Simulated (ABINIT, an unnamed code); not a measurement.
# TePb (Fm-3m): elastic constants by linear response

How stiff is TePb (Fm-3m), and how do its ions respond?

Program: ABINIT 10.8.3. Level of theory: DFT LDA, scalar-relativistic, plane waves, PseudoDojo norm-conserving pseudopotentials. Results are calculated unless marked as measured.

The experiments to compare with:

For PbTe, rocksalt (melt-grown single-crystal fragment, about 42 um across, 125 K), “Correlated local dipoles in PbTe” (2017, arxiv:1709.02863) gives, by single-crystal x-ray diffraction: lattice constant a (cubic lattice constant a at 125 K) 6.4397 ± 0.0001 Å.

For PbTe, rock salt (bulk crystal, 300 K), “Lattice Properties of PbX (X = S, Se, Te): Experimental Studies and ab initio Calculations Including Spin-Orbit Effects” (2008, arxiv:0808.3152) quotes earlier work: infrared mode (TO at Gamma) 32 cm⁻¹ [soft, strongly temperature-dependent mode (18 cm-1 at 5 K); room-temperature value not …].

Report form: the programs' logs are mostly left out.

### Step 1. Set-up

The structure is cubic, space group Fm-3m (No. 225). The conventional cell has a = 6.462 Å, b = 6.462 Å, c = 6.462 Å, α = 90.00°, β = 90.00°, γ = 90.00°. Te has 6 Pb at 3.23 Å nearest. Nearest to Pb lie 6 Te at 3.23 Å. Farther neighbours and most contacts between anions are not listed.

### Step 2. A probe with smearing

A first run with smearing and empty bands tells whether the crystal has a gap, which decides between fixed occupations and smearing later on.

The input, probe.abi:

```
# ground state
tolvrs 1.0d-08
prtden 1
prtwf 1

# basis, mesh and filling
ecut 42.0
ecutsm 3.0
ngkpt 6 6 6
nshiftk 1
shiftk 0.0 0.0 0.0
istwfk *1
occopt 7
tsmear 0.005
nband 23
nstep 100
diemac 9.0
prtebands 0
prtgsr 0
useylm 1

# cell and atoms
acell 3*1.0 Angstrom
rprim 
    0.0 3.231 3.231
    3.231 0.0 3.231
    3.231 3.231 0.0
ntypat 2
znucl 52 82
natom 2
typat 1 2
xred 
    0.5 0.5 0.5
    0.0 0.0 0.0
pp_dirpath "./pseudo"
pseudos "Te.upf, Pb.upf"
```

Command:

```sh
$ OMP_NUM_THREADS=1 mpirun -n 4 abinit probe.abi > probe.log
```

Numbers from this step:

```yaml
volume_per_atom: 33.73 Å³
pressure: -1.688 GPa
gap_on_the_k_mesh: 0.6555 eV
```

A gap of 0.66 eV opens on this mesh, so the crystal is taken as an insulator.

### Step 3. Relaxing the cell and atoms

The harmonic expansion needs vanishing forces, and a free crystal bears no stress, so cell and atoms are brought to rest. Stress is more sensitive to the basis than forces are: the last 3 Ha under the cutoff are smoothed with ecutsm.

The input, relax.abi:

```
# relaxation
ionmov 2
optcell 2
dilatmx 1.08
ntime 40
tolmxf 1.0d-05
tolvrs 1.0d-14
prtwf 0
prtden 0
chksymtnons 0

# basis, mesh and filling
ecut 42.0
ecutsm 3.0
ngkpt 6 6 6
nshiftk 1
shiftk 0.0 0.0 0.0
istwfk *1
occopt 1
nband 15
nstep 100
diemac 9.0
prtebands 0
prtgsr 0
useylm 1

# cell and atoms
acell 3*1.0 Angstrom
rprim 
    0.0 3.231 3.231
    3.231 0.0 3.231
    3.231 3.231 0.0
ntypat 2
znucl 52 82
natom 2
typat 1 2
xred 
    0.5 0.5 0.5
    0.0 0.0 0.0
pp_dirpath "./pseudo"
pseudos "Te.upf, Pb.upf"
```

Command:

```sh
$ OMP_NUM_THREADS=1 mpirun -n 4 abinit relax.abi > relax.log
```

The steps of the relaxation:

```
step  energy less that of the first step (eV)  largest force (eV/Å)  volume (Å³)
   1                                   0.0000                0.0000        67.46
   2                                  -0.0034                0.0000        67.11
   3                                  -0.0135                0.0000        64.86
   4                                  -0.0135                0.0000        64.99
   5                                  -0.0135                0.0000        64.98
```

```
conventional cell, symmetrised  before  after  change
                         a (Å)   6.462  6.382  -1.2 %
                         b (Å)   6.462  6.382  -1.2 %
                         c (Å)   6.462  6.382  -1.2 %
              volume (Å³/atom)   33.73  32.49  -3.7 %
```

The relaxed structure:

```cif
data_structure
_symmetry_space_group_name_H-M 'P 1'
_symmetry_Int_Tables_number 1
_cell_length_a 4.5127
_cell_length_b 4.5127
_cell_length_c 4.5127
_cell_angle_alpha 60.000
_cell_angle_beta 60.000
_cell_angle_gamma 60.000
_cell_volume 64.98
loop_
_atom_site_label
_atom_site_type_symbol
_atom_site_fract_x
_atom_site_fract_y
_atom_site_fract_z
_atom_site_occupancy
Te1 Te 0.50000 0.50000 0.50000 1
Pb2 Pb 0.00000 0.00000 0.00000 1
```

Read from the output:

| Item | Value |
| --- | --- |
| volume per atom | 32.49 Å³ |
| pressure | -1.20e-5 GPa |

The volume changes by -3.7 % in this run and stands -3.7 % from the first cell.

### Step 4. Self-consistent run for the response

First-order wavefunctions inherit every error of the ground state, hence the very tight tolvrs. The mesh is shifted off Γ, since shifted meshes converge sums over the zone faster. ecutsm smooths the kinetic energy at the cutoff, which the strain response needs since the basis changes with the cell.

The input, gs.abi:

```
# ground state
tolvrs 1.0d-16
prtden 1
prtwf 1

# basis, mesh and filling
ecut 42.0
ecutsm 3.0
ngkpt 4 4 4
nshiftk 4
shiftk 
    0.5 0.5 0.5
    0.5 0.0 0.0
    0.0 0.5 0.0
    0.0 0.0 0.5
istwfk *1
occopt 1
nband 15
nstep 100
diemac 9.0
prtebands 0
prtgsr 0
useylm 1

# cell and atoms
acell 3*1.0 Angstrom
rprim 
    0.0 3.190964088 3.190964088
    3.190964088 0.0 3.190964088
    3.190964088 3.190964088 0.0
ntypat 2
znucl 52 82
natom 2
typat 1 2
xred 
    0.5 0.5 0.5
    0.0 0.0 0.0
pp_dirpath "./pseudo"
pseudos "Te.upf, Pb.upf"
```

Command:

```sh
$ OMP_NUM_THREADS=1 mpirun -n 4 abinit gs.abi > gs.log
```

This step gave:

```yaml
pressure: 0.02600 GPa
```

The cell stands at 0.026 GPa, close enough for phonons.

### Step 5. Empty bands

Empty bands on the ground state's density check that the gap assumed so far is there in this cell.

The input, gap.abi:

```
# empty bands on the ground state's density
iscf -2
getden_filepath "gso_DEN"
tolwfr 1.0d-12
nbdbuf 2
prtwf 0

# basis, mesh and filling
ecut 42.0
ecutsm 3.0
ngkpt 6 6 6
nshiftk 1
shiftk 0.0 0.0 0.0
istwfk *1
occopt 1
nband 19
nstep 100
diemac 9.0
prtebands 0
prtgsr 0
useylm 1

# cell and atoms
acell 3*1.0 Angstrom
rprim 
    0.0 3.190964088 3.190964088
    3.190964088 0.0 3.190964088
    3.190964088 3.190964088 0.0
ntypat 2
znucl 52 82
natom 2
typat 1 2
xred 
    0.5 0.5 0.5
    0.0 0.0 0.0
pp_dirpath "./pseudo"
pseudos "Te.upf, Pb.upf"
```

Command:

```sh
$ OMP_NUM_THREADS=1 mpirun -n 4 abinit gap.abi > gap.log
```

Read from the output:

```yaml
gap_on_the_k_mesh: 0.5766 eV
```

In this cell the gap on the mesh is 0.58 eV, direct, so fixed occupations hold.

### Step 6. Zone-centre response

The derivative of the wavefunctions by k comes first, since the response to a field is built on it; then the field and the displacements that symmetry doesn't supply are solved at q = 0. Strain perturbations add the elastic tensor; with an inversion centre the piezoelectric one vanishes.

It reads the wavefunctions written in step 4.

The input, dfpt_gamma.abi:

```
ndtset 2

# common to the responses
getwfk_filepath "gso_WFK"
kptopt 2
nqpt 1
qpt 0.0 0.0 0.0
asr 0
chneut 0

# d/dk
rfelfd1 2
rfdir1 1 1 1
iscf1 -3
tolwfr1 1.0d-20

# displacements, field, strain
rfphon2 1
rfatpol2 1 2
rfdir2 1 1 1
rfelfd2 3
getddk2 1
rfstrs2 3
tolvrs2 1.0d-10
prtwf2 0

# basis, mesh and filling
ecut 42.0
ecutsm 3.0
ngkpt 4 4 4
nshiftk 4
shiftk 
    0.5 0.5 0.5
    0.5 0.0 0.0
    0.0 0.5 0.0
    0.0 0.0 0.5
istwfk *1
occopt 1
nband 15
nstep 100
diemac 9.0
prtebands 0
prtgsr 0
useylm 1

# cell and atoms
acell 3*1.0 Angstrom
rprim 
    0.0 3.190964088 3.190964088
    3.190964088 0.0 3.190964088
    3.190964088 3.190964088 0.0
ntypat 2
znucl 52 82
natom 2
typat 1 2
xred 
    0.5 0.5 0.5
    0.0 0.0 0.0
pp_dirpath "./pseudo"
pseudos "Te.upf, Pb.upf"
```

Command:

```sh
$ OMP_NUM_THREADS=1 mpirun -n 4 abinit dfpt_gamma.abi > dfpt_gamma.log
```

Numbers from this step:

- miss of the charge sum rule: 0.1123 e
- largest acoustic frequency at the zone centre before the sum rule: 0.36 cm⁻¹
- highest optical zone-centre mode (no LO-TO term): 47.62 cm⁻¹
- lowest optical zone-centre mode: 47.62 cm⁻¹
- mean high-frequency dielectric constant: 30.97
- largest Born charge in size (third of the trace): 5.711 e

Born charge (rows field, columns displacement), before the sum rule (e), principal values of the symmetric part by kind of site:

```
atom  atoms with these values    low  middle   high   mean
 Te1                        1  -5.60   -5.60  -5.60  -5.60
 Pb2                        1   5.71    5.71   5.71   5.71
```

In full for Te1:

```
-5.60  0.00  0.00
 0.00 -5.60  0.00
 0.00  0.00 -5.60
```

High-frequency dielectric tensor:

```
30.97  0.00  0.00
 0.00 30.97  0.00
 0.00  0.00 30.97
```

The acoustic modes at Γ come out as far as 0.4 cm⁻¹ from zero, where they should vanish, a small numerical error; the Born charges miss their sum rule by 0.11 e, too much: mesh or cutoff is short for the field response.

### Step 7. Modes with the sum rule

anaddb reads the merged derivatives, imposes the acoustic sum rule and charge neutrality, and adds the LO-TO term along chosen directions. Relaxed-ion constants follow from the clamped ones, the internal strain and the force constants.

The input, anaddb.abi:

```
ddb_filepath "gamma_DDB"
output_file "anaddb.abo"
outdata_prefix "anaddb"
asr 1
chneut 1
enunit 2
eivec 1
nph1l 1
qph1l 0.0 0.0 0.0 1.0
dieflag 3
nph2l 3
qph2l 
    1.0 0.0 0.0 0.0
    0.0 0.0 1.0 0.0
    1.0 1.0 1.0 0.0
elaflag 3
instrflag 1
```

The input, mrgddb.in:

```
gamma_DDB
merged
2
dfpt_gammao_DS2_DDB
gso_DDB
```

Command:

```sh
$ mrgddb < mrgddb.in > mrgddb.log
$ OMP_NUM_THREADS=1 anaddb anaddb.abi > anaddb.log
```

Numbers from this step:

```yaml
highest_optical_zone_centre_mode_no_lo_to_term: 47.61 cm⁻¹
lowest_optical_zone_centre_mode: 47.61 cm⁻¹
mean_static_dielectric_constant: 166.2
highest_mode_moved_by_the_lo_to_term: 110.3 cm⁻¹
```

No LO-TO term; unit eigenvectors of the mass-weighted matrix, from anaddb's displacements. The modes at Γ (shares of kinetic energy by element, %):

```
mode  frequency (cm⁻¹)  symmetry  Te %  Pb %
   1               0.0  acoustic    38    62
   2               0.0  acoustic    38    62
   3               0.0  acoustic    38    62
   4              47.6       T1u    62    38
   5              47.6       T1u    62    38
   6              47.6       T1u    62    38
```

Displacements in mode 4 (47.6 cm⁻¹), the largest set to 1:
```
Te1  0.00  0.00  1.00
Pb2  0.00  0.00 -0.62
```

Trace of the oscillator strength, degenerate modes summed. Lines of the infrared spectrum (strongest = 100):

```
position (cm⁻¹)  lines merged  IR intensity, relative
             48             3                     100
```

Static dielectric tensor (ions relaxed, fixed cell):

```
166.2   0.0   0.0
  0.0 166.2   0.0
  0.0   0.0 166.2
```

C, clamped ions (GPa):

```
132.5   7.5   7.5   0.0   0.0   0.0
  7.5 132.5   7.5   0.0   0.0   0.0
  7.5   7.5 132.5   0.0   0.0   0.0
  0.0   0.0   0.0  14.8   0.0   0.0
  0.0   0.0   0.0   0.0  14.8   0.0
  0.0   0.0   0.0   0.0   0.0  14.8
```

C, relaxed ions (GPa):

```
132.5   7.5   7.5   0.0   0.0   0.0
  7.5 132.5   7.5   0.0   0.0   0.0
  7.5   7.5 132.5   0.0   0.0   0.0
  0.0   0.0   0.0  14.8   0.0   0.0
  0.0   0.0   0.0   0.0  14.8   0.0
  0.0   0.0   0.0   0.0   0.0  14.8
```

Before neutrality was imposed the Born charges missed it by 0.11 e, so ε₀, the LO modes and the intensities above are not converged in mesh or cutoff.

### Step 8. Finite strains in the unnamed code

Finite strains of the cell give the same constants by another road.

This step: DFT LDA, scalar-relativistic, plane waves, norm-conserving pseudopotentials of its library (PseudoDojo's, some remade) (unnamed code).

The input, input.yaml:

```yaml
crystal:
  lattice:
    - [0.0, 3.190964088, 3.190964088]
    - [3.190964088, 0.0, 3.190964088]
    - [3.190964088, 3.190964088, 0.0]
  atoms:
    - { symbol: Te, position: [0.5, 0.5, 0.5] }
    - { symbol: Pb, position: [0.0, 0.0, 0.0] }
kpoints:
  mp_grid: { grid: [8, 8, 8] }
hamiltonian:
  xc: lda
  pseudopotentials: { kind: nc, accuracy: standard }
scf:
  occupations: { method: fixed }
output:
  forces: true
  stress: true
  eigenvalues: true
basis:
  ecutwfc: 1142.878
elastic:
  mode: relaxed_ion
```

Command:

```sh
$ dft run input.yaml --threads 4 --pin off --max-ram 8192MiB --backend cpu --events-out ev --progress --plain --runs-dir out
```

It took 32 s on 4 threads; peak memory 0.76 GiB; 1.9 min of CPU time.

This step gave:

```
pressure          : -0.06591 GPa
gap on the k-mesh : 0.5815 eV
```

The Voigt bulk modulus by finite strains is 48.58 GPa.

### Step 9. The two compared

The two runs side by side. Further quantities:

```
 quantity  ABINIT  unnamed
C11 (GPa)   132.5   136.4
C12 (GPa)    7.52    4.67
C13 (GPa)    7.52    4.67
C22 (GPa)   132.5   136.4
C23 (GPa)    7.52    4.67
C33 (GPa)   132.5   136.4
C44 (GPa)   14.81   15.82
C55 (GPa)   14.81   15.82
C66 (GPa)   14.81   15.82
```

### Step 10. What came out

| Quantity | Value |
| --- | --- |
| space group after relaxation | Fm-3m |
| volume per atom | 32.5 Å³ |
| highest optical zone-centre mode (no LO-TO term) | 47.6 cm⁻¹ |
| highest mode moved by the LO-TO term (probably not converged in the k mesh) | 110.3 cm⁻¹ |
| mean high-frequency dielectric constant (probably not converged in the k mesh) | 31.0 |
| largest Born charge in size (third of the trace) (probably not converged in the k mesh) | 5.71 e |
| mean static dielectric constant (probably not converged in the k mesh) | 166.2 |
| C11, C33, C44, C12 (relaxed ions) | 132.5, 132.5, 14.81, 7.52 GPa |
| imaginary optical modes at the zone centre (no q mesh in this session) | none |

What this shows: TePb (Fm-3m) has a bulk modulus of 49.17 GPa (Voigt mean, relaxed ions). With an inversion centre the piezoelectric tensor vanishes by symmetry. At the LDA level the optical modes of TePb (Fm-3m) at the zone centre (no LO-TO term) lie at 48 cm⁻¹. Along the directions run, the highest mode that the macroscopic field moves lies at 110 cm⁻¹. Lattice motion raises the mean dielectric constant from 30.97 to 166.2. The Born charges miss their sum rule by 0.11 e, a sign that the k mesh or the cutoff is short for the field response. Clamped and relaxed constants agree within 0.5 GPa. Strain response and finite strains agree within 3.0 % of the largest constant. ε∞, the Born charges and what follows from them are probably not converged in the k mesh. The Lyddane-Sachs-Teller relation holds: (ωLO/ωTO)² is 5.37 and ε₀/ε∞ is 5.37. These are harmonic frequencies at zero temperature: anharmonic shifts and linewidths and thermal expansion are left out. Spin-orbit coupling is left out, which can matter for the heavy elements here.

Computed beside measured:

| quantity | measured | LDA PseudoDojo norm-conserving, ABINIT |
| --- | --- | --- |
| lattice constant a (Å) | 6.4397 | 6.382 (-0.9 %) |
| infrared mode, TO at Gamma (cm⁻¹) | 32 | 48 (+48.8 %) |

Measured values from arxiv:1709.02863 (2017) and arxiv:0808.3152 (2008).

**Verdict.** The lattice constant a is off by -0.9 %: fair agreement. The infrared mode is off by +48.8 %: a clear miss. The grades are ours: good and fair within 0.7 and 1.5 % for the lattice constant a and 3 and 7 % for the infrared mode. For lattice constants and infrared mode the calculation has a static lattice, without zero-point motion or thermal expansion (measured at up to 300 K). Limits of convergence are named above.

[Host names and launcher messages were left out of these logs when they were recorded.]

[Logs are printed without paths, hosts, clocks, repeated set-up lines and the standing remarks that a program may print on its own settings, such as how far it seeks lower states.]

[Hosts, paths, dates, database ids (printed as entryN), source tags and the programs' standing remarks are cut or masked in the printed files.]
